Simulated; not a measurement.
# FeNiGe: which magnetic order is lowest

Aim: find out whether FeNiGe carries moments, and which collinear order costs least.

Program: an electronic-structure code. Level of theory: PBEsol; plane-wave spin-polarised DFT, collinear, default PAW files, self-consistent single point. Results are calculated unless marked as measured.

In doubt: warnings of the run leave room for a lower electronic state (steps 3, 4), so energies may not be the lowest and differences between runs may mislead.

## (1) The starting structure

Symmetry: P6_3/mmc, No. 194, hexagonal system. The conventional cell has a = 4.069 Å, b = 4.069 Å, c = 5.083 Å, α = 90.00°, β = 90.00°, γ = 120.00°. Fe has 2 Fe at 2.54 Å and 6 Ge at 2.67 Å and 6 Ni at 2.67 Å nearest. Nearest to Ni lie 5 Ge at 2.35 to 2.54 Å and 6 Fe at 2.67 Å. Nearest to Ge lie 5 Ni at 2.35 to 2.54 Å and 6 Fe at 2.67 Å. Farther neighbours are not listed.

## (2) Order 1, typed as ferro ++++

The density is converged from the given moments; the state reached depends on that start.

All moments start parallel, the simplest order.

File input.yaml:

```yaml
crystal:
  lattice:
    - [4.0688679772, 0.0, 0.0]
    - [-2.0344339886, 3.5237430329, 0.0]
    - [0.0, 0.0, 5.083279]
  atoms:
    - { symbol: Fe, position: [0.0, 0.0, 0.5], spin: 2.8 }
    - { symbol: Fe, position: [0.0, 0.0, 0.0], spin: 2.8 }
    - { symbol: Ni, position: [0.66666667, 0.33333333, 0.25], spin: 1.0 }
    - { symbol: Ni, position: [0.33333333, 0.66666667, 0.75], spin: 1.0 }
    - { symbol: Ge, position: [0.66666667, 0.33333333, 0.75] }
    - { symbol: Ge, position: [0.33333333, 0.66666667, 0.25] }
magnetization:
  spin_polarized: true
kpoints:
  mp_grid: { grid: [10, 10, 8] }
hamiltonian:
  xc: pbesol
scf:
  occupations: { method: fermi_dirac, width: 0.05 }
checkpoint:
  write: ground.run
  compress: false
  write_wavefunctions: false
  write_every: 100000
```

Command:

```
$ dft run input.yaml --threads 4 --pin off --max-ram 8192MiB --backend cpu --events-out ev --progress --plain --runs-dir out
```

Numbers of over 12 decimals in the logs are rounded to 6 here.

Output:

```text
Engine: dft, aarch64-unknown-linux-gnu
Pseudopotentials: kind: paw
Pseudopotential: Fe, paw, valence charge 16, recommended cutoff 420 eV (normal), Fe.paw
Pseudopotential: Ni, paw, valence charge 18, recommended cutoff 420 eV (normal), Ni.paw
Pseudopotential: Ge, paw, valence charge 14, recommended cutoff 420 eV (normal), Ge.paw
Functional definition: PBEsol
  exchange = pbesol_x
  correlation = pbesol_c
Crystal: 6 atoms, lattice volume = 72.882 Å³
Basis set: ecut = 420 eV, 1397 PW (Γ)
Bands: 63, of which v1, the nominal top of the filled ones, is band 48 counted from 1 (47 counted from 0)
Symmetry: 24 space group operations
Space group: P63/mmc (ITA 194), of the structure as read, at distance tolerance 4.2e-5 Å
Magnetic group: BNS 194.263 (UNI 1493), of the structure as read, at distance tolerance 4.2e-5 Å
k-points: 70 of 800
Non-local potential: Fe, projectors of the file, l = 0: 3, l = 1: 2, l = 2: 3, l = 3: 1
Non-local potential: Ni, projectors of the file, l = 0: 3, l = 1: 2, l = 2: 3, l = 3: 1
Non-local potential: Ge, projectors of the file, l = 0: 2, l = 1: 2, l = 2: 3, l = 3: 1
PAW form: soft (Blöchl's): semilocal exchange-correlation on the pseudo side does not see the compensation charge
PAW frozen core: Fe, regenerated for the run's functional, and the local potential with it (the file was generated under x = pbe(κ = 0.804, μ = 0.219515), c = pbe(β = 0.066725))
PAW frozen core: Ni, regenerated for the run's functional, and the local potential with it (the file was generated under x = pbe(κ = 0.804, μ = 0.219515), c = pbe(β = 0.066725))
PAW frozen core: Ge, regenerated for the run's functional, and the local potential with it (the file was generated under x = pbe(κ = 0.804, μ = 0.219515), c = pbe(β = 0.066725))
PAW one-centre angular grid: Fe, 590 points (default); XC on 64 Gauss nodes
PAW one-centre angular grid: Ni, 590 points (default); XC on 64 Gauss nodes
PAW one-centre angular grid: Ge, 590 points (default); XC on 64 Gauss nodes
Initial density: superposition of atomic densities (chi_scale 0.1, normalization cell)
Starting moments: Σ|m| = 7.6 μB on 4 of 6 sites
Initial wavefunctions: pseudopotential atomic-orbital guess
Functional: x = pbesol(κ = 0.804, μ = 0.123457), c = pbesol(β = 0.046)
iter 1 solved again at ethr=2.33e-3 eV; its pass at ethr=3.10e-3 eV (dr2=2.24e0 eV) is discarded
SCF iter   1: F=—  HF=-29011.957863 eV  |F-HF|=—  |Δ(HF+E_count)|=         —  Δρ=7.47e-2 (↑7.47e-2 ↓4.55e-2)  dr2=2.25e0  dr2_m=1.72e0  M=5.300 μB ∫|m|=5.809 μB  β_m=0.30  ethr=2.33e-3  ⟨swp⟩=1.2  Hψ=38847  notcnv=0
Mixer restart at iter 1: flushing history
preconditioner: auto → Kerker (q_TF=auto, 2.856 Å⁻¹)  [metal: Δε(μ)=0.002 eV  Ē_g=14.906 eV  σ=0.050 eV  W_gap=0.01  n_scr=22 (ndim 8)  ℏωp=34.8 eV  f_vac=0.000  D(μ)=5.94/eV (n_scr^D=72)]
spin=Collinear: Kerker preconditioning applied to the charge; magnetization (m = ρ↑ − ρ↓) channel mixes plain (no charge-response kernel on spin).
SCF iter   2: F=—  HF=-29011.951112 eV  |F-HF|=—  |Δ(HF+E_count)|=   6.75e-3  Δρ=5.56e-2 (↑3.13e-2 ↓5.56e-2)  dr2=9.62e-1  dr2_m=1.10e0  M=5.252 μB ∫|m|=5.803 μB  β_m=0.48  ethr=2.33e-3  ⟨swp⟩=2.2  Hψ=12734  notcnv=0
SCF iter   3: F=—  HF=-29014.210177 eV  |F-HF|=—  |Δ(HF+E_count)|=    2.26e0  Δρ=3.62e-2 (↑2.07e-2 ↓3.62e-2)  dr2=5.95e-1  dr2_m=4.65e-1  M=5.019 μB ∫|m|=5.617 μB  β_m=0.74  ethr=1.00e-3  ⟨swp⟩=2.1  Hψ=13488  notcnv=0  defer=717
SCF iter   4: F=—  HF=-29016.058925 eV  |F-HF|=—  |Δ(HF+E_count)|=    1.85e0  Δρ=3.13e-2 (↑2.56e-2 ↓3.13e-2)  dr2=1.61e0  dr2_m=5.87e-2  M=4.599 μB ∫|m|=5.252 μB  β_m=0.66  ethr=6.20e-4  ⟨swp⟩=3.0  Hψ=16651  notcnv=0  defer=775
SCF iter   5: F=—  HF=-29015.843335 eV  |F-HF|=—  |Δ(HF+E_count)|=   2.16e-1  Δρ=8.32e-3 (↑5.22e-3 ↓8.32e-3)  dr2=1.47e-1  dr2_m=2.60e-3  M=4.567 μB ∫|m|=5.203 μB  β_m=0.70  ethr=6.20e-4  ⟨swp⟩=3.1  Hψ=17181  notcnv=0  defer=826
SCF iter   6: F=—  HF=-29015.824401 eV  |F-HF|=—  |Δ(HF+E_count)|=   1.89e-2  Δρ=4.70e-3 (↑4.70e-3 ↓4.23e-3)  dr2=3.00e-2  dr2_m=1.03e-4  M=4.556 μB ∫|m|=5.181 μB  β_m=0.85  ethr=1.53e-4  ⟨swp⟩=2.1  Hψ=12323  notcnv=0  defer=826
SCF iter   7: F=—  HF=-29015.826546 eV  |F-HF|=—  |Δ(HF+E_count)|=   2.14e-3  Δρ=2.47e-3 (↑1.77e-3 ↓2.47e-3)  dr2=7.55e-3  dr2_m=1.15e-4  M=4.576 μB ∫|m|=5.201 μB  β_m=0.73  ethr=3.12e-5  ⟨swp⟩=2.0  Hψ=15150  notcnv=0  defer=823
SCF iter   8: F=—  HF=-29015.825151 eV  |F-HF|=—  |Δ(HF+E_count)|=   1.40e-3  Δρ=6.43e-4 (↑3.29e-4 ↓6.43e-4)  dr2=1.16e-4  dr2_m=1.36e-4  M=4.590 μB ∫|m|=5.216 μB  β_m=0.86  ethr=7.87e-6  ⟨swp⟩=2.0  Hψ=13903  notcnv=0  defer=823
SCF iter   9: F=—  HF=-29015.825510 eV  |F-HF|=—  |Δ(HF+E_count)|=   3.59e-4  Δρ=6.51e-4 (↑3.53e-4 ↓6.51e-4)  dr2=4.99e-4  dr2_m=3.33e-5  M=4.602 μB ∫|m|=5.229 μB  β_m=0.86  ethr=1.21e-7  ⟨swp⟩=2.0  Hψ=15755  notcnv=0  defer=823
SCF iter  10: F=—  HF=-29015.825456 eV  |F-HF|=—  |Δ(HF+E_count)|=   5.42e-5  Δρ=2.22e-4 (↑1.56e-4 ↓2.22e-4)  dr2=6.31e-5  dr2_m=2.43e-6  M=4.600 μB ∫|m|=5.227 μB  β_m=0.93  ethr=1.21e-7  ⟨swp⟩=2.0  Hψ=15710  notcnv=0  defer=823
SCF iter  11: F=—  HF=-29015.825464 eV  |F-HF|=—  |Δ(HF+E_count)|=   8.17e-6  Δρ=5.23e-5 (↑5.07e-5 ↓5.23e-5)  dr2=5.72e-6  dr2_m=7.47e-8  M=4.601 μB ∫|m|=5.228 μB  β_m=0.97  ethr=6.58e-8  ⟨swp⟩=2.0  Hψ=10782  notcnv=0  defer=817
SCF iter  12: F=—  HF=-29015.825464 eV  |F-HF|=—  |Δ(HF+E_count)|=   4.25e-7  Δρ=6.78e-6 (↑2.15e-6 ↓6.78e-6)  dr2=3.42e-8  dr2_m=5.96e-9  M=4.601 μB ∫|m|=5.228 μB  β_m=0.87  ethr=5.96e-9  ⟨swp⟩=2.0  Hψ=10366  notcnv=0  defer=817
SCF iter  13: F=—  HF=-29015.825464 eV  |F-HF|=—  |Δ(HF+E_count)|=   6.83e-8  Δρ=1.55e-5 (↑1.29e-5 ↓1.55e-5)  dr2=4.15e-7  dr2_m=1.71e-9  M=4.601 μB ∫|m|=5.228 μB  β_m=0.87  ethr=3.56e-11  ⟨swp⟩=2.0  Hψ=15721  notcnv=0  defer=817
SCF iter  14: F=—  HF=-29015.825464 eV  |F-HF|=—  |Δ(HF+E_count)|=   4.86e-8  Δρ=3.62e-6 (↑2.54e-6 ↓3.62e-6)  dr2=2.64e-8  dr2_m=3.37e-10  M=4.601 μB ∫|m|=5.228 μB  β_m=0.93  ethr=3.56e-11  ⟨swp⟩=2.0  Hψ=15613  notcnv=0  defer=817
SCF iter  15: F=-29015.825464 eV  HF=-29015.825464 eV  |F-HF|=3.71e-10  |Δ(HF+E_count)|=   1.35e-9  Δρ=8.00e-7 (↑2.50e-7 ↓8.00e-7)  dr2=4.83e-10  dr2_m=1.30e-10  M=4.601 μB ∫|m|=5.228 μB  ethr=2.75e-11  ⟨swp⟩=1.0  Hψ=19027  notcnv=0
SCF 1 converged in 15 iterations: F = -29015.825464 eV  dr2 = 4.83e-10
  greatest PAW one-centre occupation: 1.003 electrons in one spin orbital (limit 2), on the Fe atom at site 1 (counted from 0), in its partial waves of l = 1
SCF converged after 15 iterations
Magnetization: 4.6007 μB (50.3003 up, 45.6997 down)
Absolute magnetization: 5.2374 μB (∫|ρ↑−ρ↓|, with the PAW one-centre terms)
Spin contamination: 0.2563 ħ² per cell (⟨S²⟩ above its minimum at these occupations)
Per-site moments (μB) at R_I (Å): [(2.274733, 1.04842629375), (2.274733, 1.04842629375), (0.118267, 0.969029), (0.118267, 0.969029), (-0.041266, 0.969029), (-0.041266, 0.969029)]
Free energy (F): -29015.825464 eV
Harris-Foulkes:  -29015.825464 eV  (|F-HF|=3.71e-10)
Internal energy: -29015.771771 eV  (E = F + TS)
E sigma→0 (E₀):  -29015.798618 eV
Entropy (-TS):   -0.053692 eV (-8.949 meV/atom)
Fermi energy:    17.468011 eV
--- Per-component energies (eV) ---
  E_band       = -1123.349649
  E_kinetic    = 1497.324029
  E_local      = -15253.134259  (includes V_loc(G=0)·N_el)
  E_nonlocal   = 2567.618852
  E_hartree    = 6503.844850
  E_xc         = -554.719804
  E_vxc        = -653.273697  (∫ρ·V_xc dr)
  E_paw        = -9830.194171  (= ΣΔE_a)
  E_vpaw       = -2289.577753  (= ΣTr[D̂ρ^β])
  E_aug_tail   = 0.003559  (compensation charges beyond the density's cutoff)
  E_ewald      = -13949.103681
  E_core_change = 2.588853  (= ΣΔE_core)
  E_smearing   = -0.053692  (= −TS)
  E_closure    = -0.000000  (closes the sum)
  Σ components = -29015.825464   (vs F -29015.825464, Δ=0.00e0)
```

Wall time 18 s (4 threads of Arm Neoverse V1, shared host); peak memory 0.84 GiB.

Site moment by atom:

| atom | site moment (μB) |
| --- | --- |
| Fe1 | 2.27 |
| Fe2 | 2.27 |
| Ni3 | 0.12 |
| Ni4 | 0.12 |
| Ge5 | -0.04 |
| Ge6 | -0.04 |

The run ends ferromagnetic, with moments up to 2.27 μB; some typed moments fell under 0.15 μB.

## (3) Order 2, typed as antiferro +−+−

Opposed moments come next; the k mesh has the same density, so that energies compare.

input.yaml, the sections that differ from step 2:

```yaml
crystal:
  lattice:
    - [4.0688679772, 0.0, 0.0]
    - [-2.0344339886, 3.5237430329, 0.0]
    - [0.0, 0.0, 5.083279]
  atoms:
    - { symbol: Fe, position: [0.0, 0.0, 0.5], spin: 2.8 }
    - { symbol: Fe, position: [0.0, 0.0, 0.0], spin: -2.8 }
    - { symbol: Ni, position: [0.66666667, 0.33333333, 0.25], spin: 1.0 }
    - { symbol: Ni, position: [0.33333333, 0.66666667, 0.75], spin: -1.0 }
    - { symbol: Ge, position: [0.66666667, 0.33333333, 0.75] }
    - { symbol: Ge, position: [0.33333333, 0.66666667, 0.25] }
# magnetization, kpoints, hamiltonian, scf, checkpoint: as in step 2
```

Output:

```text
[...]
Crystal: 6 atoms, lattice volume = 72.882 Å³
Basis set: ecut = 420 eV, 1397 PW (Γ)
Bands: 63, of which v1, the nominal top of the filled ones, is band 48 counted from 1 (47 counted from 0)
Symmetry: 6 space group operations
[...]
k-points: 94 of 800 (time reversal used)
[...]
Starting moments: Σ|m| = 7.6 μB on 4 of 6 sites
Starting magnetic order: altermagnet, g-wave, bulk spin-momentum locking; spin-degenerate planes through Γ normal to [0 0 1], [1 -1 0], [1 2 0], [2 1 0] of the run's lattice
[...]
SCF iter  16: F=-29015.481083 eV  HF=-29015.481083 eV  |F-HF|=7.04e-8  |Δ(HF+E_count)|=   3.87e-9  Δρ=6.17e-6 (↑6.17e-6 ↓5.44e-6)  dr2=7.74e-8  dr2_m=1.60e-9  M=-0.000 μB ∫|m|=4.403 μB  ethr=3.20e-11  ⟨swp⟩=1.1  Hψ=28552  notcnv=0
SCF 1 converged in 16 iterations: F = -29015.481083 eV  dr2 = 7.74e-8
[...]
Starting moments: Σ|m| = 7.6 μB on 4 of 6 sites; this step starts from the density that it was given
[...]
SCF iter   4: F=—  HF=-29015.826171 eV  |F-HF|=—  |Δ(HF+E_count)|=   1.41e-3  Δρ=3.97e-3 (↑3.97e-3 ↓1.07e-3)  dr2=2.41e-2  dr2_m=1.69e-3  M=-4.586 μB ∫|m|=5.210 μB  ethr=1.04e-6  ⟨swp⟩=1.0  Hψ=36164  notcnv=0
this SCF's setup event announced max_iter 4: a cap that the engine derives, which gives way to 184 iterations because this look along open shells stands lower than the state that it set out from. From here on the SCF can send more iterations than it announced.
SCF iter   5: F=—  HF=-29015.825497 eV  |F-HF|=—  |Δ(HF+E_count)|=   6.74e-4  Δρ=9.78e-4 (↑9.78e-4 ↓1.76e-4)  dr2=1.27e-3  dr2_m=1.11e-4  M=-4.600 μB ∫|m|=5.227 μB  ethr=1.04e-6  ⟨swp⟩=1.0  Hψ=24445  notcnv=0
[...]
SCF iter   8: F=-29015.825464 eV  HF=-29015.825464 eV  |F-HF|=2.59e-9  |Δ(HF+E_count)|=  8.73e-11  Δρ=1.29e-6 (↑8.69e-7 ↓1.29e-6)  dr2=2.55e-9  dr2_m=1.76e-10  M=-4.601 μB ∫|m|=5.228 μB  ethr=2.70e-12  ⟨swp⟩=1.6  Hψ=36188  notcnv=0
SCF 2 converged in 8 iterations: F = -29015.825464 eV  dr2 = 2.55e-9
[...]
WARN: an SCF from ferrimagnetic starting moments (-2.80, -2.80, 1.00, -1.00, 0.00, 0.00 Bohr magnetons, atom by atom) was not made, by what the run has read of turns of its moments that order reads lower: the deck asks for what bars it, or types moments that do (magnetization.spin_polarized, in the input reference, names some of the keys), or the run goes by scf.lower_state_search: light, the default, which as a rule tries one only behind a close that has lost an order of both signs, or on which an open d or half-filled 4f shell of a PAW file has lost a moment that was set nearer to Hund's than to what is left; [rest of the remark cut]
SCF converged after 16 iterations
Magnetization: -0.0002 μB (47.9999 up, 48.0001 down)
Absolute magnetization: 4.4953 μB (∫|ρ↑−ρ↓|, with the PAW one-centre terms)
[...]
Per-site moments (μB) at R_I (Å): [(1.982493, 1.04842629375), (-1.982661, 1.04842629375), (-5.331103597833708e-6, 0.969029), (-6.773496159240063e-6, 0.969029), (1.8043730487208443e-7, 0.969029), (1.4603235979849767e-7, 0.969029)]
Free energy (F): -29015.481083 eV
[...]
Internal energy: -29015.412142 eV  (E = F + TS)
E sigma→0 (E₀):  -29015.446612 eV
Entropy (-TS):   -0.068942 eV (-11.490 meV/atom)
Fermi energy:    17.358692 eV
[...]
```

Run time: 3.1 min. Hardware: 4 threads; peak memory 3 GiB.

Site moment by atom:

| atom | site moment (μB) |
| --- | --- |
| Fe1 | 1.98 |
| Fe2 | -1.98 |
| Ni3 | 0.00 |
| Ni4 | 0.00 |
| Ge5 | 0.00 |
| Ge6 | 0.00 |

The run ends antiferromagnetic, with moments up to 1.98 μB; some typed moments fell under 0.15 μB, 57.4 meV an atom above the first run in free energy.

## (4) Run 3 (antiferro q=(0,0,1/2) +−+−−++−)

Wavevectors q are in fractions of the reciprocal vectors of the first cell as typed.

This order needs a doubled cell of 12 atoms.

File input.yaml:

```yaml
crystal:
  lattice:
    - [4.0688679772, 0.0, 0.0]
    - [-2.0344339886, 3.5237430329, 0.0]
    - [0.0, 0.0, 10.166558]
  atoms:
    - { symbol: Fe, position: [0.0, 0.0, 0.25], spin: 2.8 }
    - { symbol: Fe, position: [0.0, 0.0, 0.75], spin: -2.8 }
    - { symbol: Fe, position: [0.0, 0.0, 0.0], spin: 2.8 }
    - { symbol: Fe, position: [0.0, 0.0, 0.5], spin: -2.8 }
    - { symbol: Ni, position: [0.66666667, 0.33333333, 0.125], spin: -1.0 }
    - { symbol: Ni, position: [0.66666667, 0.33333333, 0.625], spin: 1.0 }
    - { symbol: Ni, position: [0.33333333, 0.66666667, 0.375], spin: 1.0 }
    - { symbol: Ni, position: [0.33333333, 0.66666667, 0.875], spin: -1.0 }
    - { symbol: Ge, position: [0.66666667, 0.33333333, 0.375] }
    - { symbol: Ge, position: [0.66666667, 0.33333333, 0.875] }
    - { symbol: Ge, position: [0.33333333, 0.66666667, 0.125] }
    - { symbol: Ge, position: [0.33333333, 0.66666667, 0.625] }
magnetization:
  spin_polarized: true
kpoints:
  mp_grid: { grid: [10, 10, 4] }
hamiltonian:
  xc: pbesol
scf:
  occupations: { method: fermi_dirac, width: 0.05 }
checkpoint:
  write: ground.run
  compress: false
  write_wavefunctions: false
  write_every: 100000
```

Output:

```text
[...]
Crystal: 12 atoms, lattice volume = 145.765 Å³
Basis set: ecut = 420 eV, 2829 PW (Γ)
Bands: 125, of which v1, the nominal top of the filled ones, is band 96 counted from 1 (95 counted from 0)
Symmetry: 6 space group operations
[...]
k-points: 50 of 400 (time reversal used)
[...]
Starting moments: Σ|m| = 15.2 μB on 8 of 12 sites
[...]
Free energy (F): -58031.479978 eV
[...]
Internal energy: -58031.385808 eV  (E = F + TS)
E sigma→0 (E₀):  -58031.432893 eV
Entropy (-TS):   -0.094171 eV (-7.848 meV/atom)
Fermi energy:    17.460804 eV
[...]
[key lines of the parts left out:]
SCF converged after 18 iterations
Magnetization: 0.0000 μB (96.0000 up, 96.0000 down)
```

Wall time 79 s (4 threads); peak memory 1.5 GiB.

Site moment by atom:

| atom | site moment (μB) |
| --- | --- |
| Fe1 | 2.22 |
| Fe2 | -2.22 |
| Fe3 | 2.22 |
| Fe4 | -2.22 |
| Ni5 | 0.12 |
| Ni6 | -0.12 |
| Ni7 | 0.00 |
| Ni8 | 0.00 |
| Ge9 | 0.00 |
| Ge10 | 0.00 |
| Ge11 | -0.03 |
| Ge12 | 0.03 |

The run ends antiferromagnetic, with moments up to 2.22 μB; some typed moments fell under 0.15 μB, 14.2 meV an atom above the first run in free energy.

## (5) Order 4, typed as antiferro q=(0,1/2,0) +−+−−++−

The density is converged from the given moments; the state reached depends on that start.

The cell is doubled to 12 atoms to hold this order.

This run holds the same structure in another cell (b 4.069 → 8.138 Å, c 10.167 → 5.083 Å).

File input.yaml:

```yaml
crystal:
  lattice:
    - [4.0688679772, 0.0, 0.0]
    - [-4.0688679772, 7.0474860658, 0.0]
    - [0.0, 0.0, 5.083279]
  atoms:
    - { symbol: Fe, position: [0.0, 0.0, 0.5], spin: 2.8 }
    - { symbol: Fe, position: [0.0, 0.5, 0.5], spin: -2.8 }
    - { symbol: Fe, position: [0.0, 0.0, 0.0], spin: 2.8 }
    - { symbol: Fe, position: [0.0, 0.5, 0.0], spin: -2.8 }
    - { symbol: Ni, position: [0.66666667, 0.166666665, 0.25], spin: -1.0 }
    - { symbol: Ni, position: [0.66666667, 0.666666665, 0.25], spin: 1.0 }
    - { symbol: Ni, position: [0.33333333, 0.333333335, 0.75], spin: 1.0 }
    - { symbol: Ni, position: [0.33333333, 0.833333335, 0.75], spin: -1.0 }
    - { symbol: Ge, position: [0.66666667, 0.166666665, 0.75] }
    - { symbol: Ge, position: [0.66666667, 0.666666665, 0.75] }
    - { symbol: Ge, position: [0.33333333, 0.333333335, 0.25] }
    - { symbol: Ge, position: [0.33333333, 0.833333335, 0.25] }
magnetization:
  spin_polarized: true
kpoints:
  mp_grid: { grid: [10, 5, 8] }
hamiltonian:
  xc: pbesol
scf:
  occupations: { method: fermi_dirac, width: 0.05 }
checkpoint:
  write: ground.run
  compress: false
  write_wavefunctions: false
  write_every: 100000
```

Output:

```text
[...]
Crystal: 12 atoms, lattice volume = 145.765 Å³
Basis set: ecut = 420 eV, 2815 PW (Γ)
Bands: 125, of which v1, the nominal top of the filled ones, is band 96 counted from 1 (95 counted from 0)
Symmetry: 8 space group operations
[...]
k-points: 90 of 400
[...]
Starting moments: Σ|m| = 15.2 μB on 8 of 12 sites
[...]
Free energy (F): -58031.820690 eV
[...]
Internal energy: -58031.726725 eV  (E = F + TS)
E sigma→0 (E₀):  -58031.773708 eV
Entropy (-TS):   -0.093964 eV (-7.830 meV/atom)
Fermi energy:    17.395985 eV
[...]
[key lines of the parts left out:]
SCF converged after 15 iterations
Magnetization: 0.0000 μB (96.0000 up, 96.0000 down)
```

Elapsed: 81 s, on 4 threads; peak memory 2.3 GiB.

The run ends antiferromagnetic, with moments up to 2.35 μB; some typed moments fell under 0.15 μB, 14.1 meV an atom below the first run in free energy.

(Part 1 of 2 ends here.)

[Logs and program files are shortened in this print: banners, set-up blocks, solver, clock and traceback lines can be left out without a mark of their own.]

[Logs are printed without paths, hosts, clocks, repeated set-up lines and the standing remarks that a program may print on its own settings, such as how far it seeks lower states.]

[Hosts, paths, dates, database ids (printed as entryN), source tags and the programs' standing remarks are cut or masked in the printed files.]

[Where a cell is said to come from a database of computed structures, the database is the Materials Project.]
